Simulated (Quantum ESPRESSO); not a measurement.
## How KMgF3 (Pm-3m) screens a charge (Quantum ESPRESSO)

It takes space group Pm-3m (No. 221, cubic). The conventional cell has a = 3.974 Å, b = 3.974 Å, c = 3.974 Å, α = 90.00°, β = 90.00°, γ = 90.00°. K has 12 F at 2.81 Å nearest. Nearest to Mg lie 6 F at 1.99 Å. Nearest to F lie 2 Mg at 1.99 Å and 4 K at 2.81 Å. Farther neighbours and most contacts between anions are not listed.

```
CELL_PARAMETERS angstrom
3.97449 0.00000 0.00000
0.00000 3.97449 0.00000
0.00000 0.00000 3.97449
ATOMIC_POSITIONS crystal
K 0.50000 0.50000 0.50000
Mg 0.00000 0.00000 0.00000
F 0.00000 0.50000 0.00000
F 0.00000 0.00000 0.50000
F 0.50000 0.00000 0.00000
```

- method: Quantum ESPRESSO plane-wave DFT, PBEsol, GBRV 1.5 PBEsol potentials; DFPT dielectric tensors, Born charges and zone-centre modes of the host (and 1 further level or step)
- program: Quantum ESPRESSO 7.5
- settings of one run: pp set GBRV 1.5 PBEsol, k points 6x6x6 Gamma-centred, cutoff 544.228 eV, 24 bands, valence F: 7.0, Mg: 10.0, K: 9.0 e, potential kinds F: us, Mg: us, K: us, cell from relaxed with Quantum ESPRESSO at this level in an earlier run
- cost: 2 runs, 3.9 min in all on 4 MPI ranks of Arm Neoverse V1, shared host (the runs of this entry)
- electronic dielectric constant, mean: 2.12
- static dielectric constant, mean: 6.75
- lowest optical mode: 148 cm⁻¹
- highest optical mode without the long-range field: 477 cm⁻¹

The electrons alone screen by 2.12 on average and the ions raise this to 6.75, so the ions give 69 % of the static constant. All optical modes are real, so the cell is stable against zone-centre distortions; other wavevectors weren't tested.

[Logs are printed without paths, hosts, clocks, repeated set-up lines and the standing remarks that a program may print on its own settings, such as how far it seeks lower states.]

[Hosts, paths, dates, database ids (printed as entryN), source tags and the programs' standing remarks are cut or masked in the printed files.]
